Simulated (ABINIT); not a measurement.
Two runs on BP (P6_3mc).

It takes space group P6_3mc (No. 186, hexagonal). The conventional cell has a = 3.188 Å, b = 3.188 Å, c = 5.290 Å, α = 90.00°, β = 90.00°, γ = 120.00°. Nearest to B lie 4 P at 1.96 to 1.98 Å. P has 4 B at 1.96 to 1.98 Å nearest. Farther neighbours are not listed.

```xyz
4
Lattice="3.1883 0.0000 0.0000 -1.5942 2.7612 0.0000 0.0000 0.0000 5.2901" Properties=species:S:1:pos:R:3 pbc="T T T"
B     1.5942    0.9204    2.6472
B     0.0000    1.8408    0.0022
P     1.5942    0.9204    4.6267
P     0.0000    1.8408    1.9816
```

The cell and positions are those that the Materials Project relaxed with its own functionals (PBE, PBE+U or r2SCAN), kept fixed. This is not the form that BP usually takes at ambient conditions.

The first (ABINIT, G0W0 on LDA, norm-conserving files, 3×3×2 mesh, 51 bands, screening to 106.1 eV, Godby-Needs plasmon pole) moved the gap on the mesh from 0.92 eV to 1.61 eV.

What gap does the second give (ABINIT, evGW on LDA, norm-conserving files, 3×3×2 mesh, 51 bands, screening to 106.1 eV, Godby-Needs plasmon pole, carried to self-consistency)?

1.81 eV, that is +0.19 eV from the first. Updating W too weakens the screening and widens the gap further.

The 3×3×2 mesh is coarse for this cell, which bears on the long-range parts of exchange and screening.

In the updated screening the q = 0 part is built from Kohn-Sham bands under a rigid shift, the other q from the quasiparticle levels.

Wall times in the study that this comes from, which may hold more runs than are used here (ABINIT, LDA, BP, 4 atoms, cutoff 34 Ha), all on 4 MPI ranks of Arm Neoverse V2, shared host:

| run | k-mesh | bands | screening cutoff | frequencies | runs | wall time |
| --- | --- | --- | --- | --- | --- | --- |
| SCF | 6×6×4 | – | – | – | 1 | 5.7 s |
| states at fixed density | 3×3×2 | 55 | – | – | 1 | 6.3 s |
| screening | 3×3×2 | 51 | 3.9 Ha | plasmon pole | 1 | 3.3 s |
| G0W0 self-energy | 3×3×2 | 51 | 3.9 Ha | plasmon pole | 1 | 2.6 s |
| screening, one cycle | 3×3×2 | 51 | 3.9 Ha | plasmon pole | 4 | 2.5 to 2.6 s each |
| evGW self-energy, one cycle | 3×3×2 | 51 | 3.9 Ha | plasmon pole | 2 | 9.5 s each |

Each time is that of one step. Some steps read the files of earlier runs, which need not all be listed here.

[Paths, hosts, dates, memory and timing lines, banners, echoed tables and standing remarks are left out of the program output.]

[Logs are printed without paths, hosts, clocks, repeated set-up lines and the standing remarks that a program may print on its own settings, such as how far it seeks lower states.]

[Runs of the session that timed out or met a known fault of the program may be left out.]

[Hosts, paths, dates, database ids (printed as entryN), source tags and the programs' standing remarks are cut or masked in the printed files.]

[G0W0 gaps are taken among the corrected bands and points alone; a level outside them can change the order at an edge.]

[Where the unnamed code stands beside ABINIT at settings called matched, ABINIT's density can come from a denser mesh and the files from another edition; pairs whose starting gaps differed by over 0.03 eV were left out, so agreement reads better than it is.]
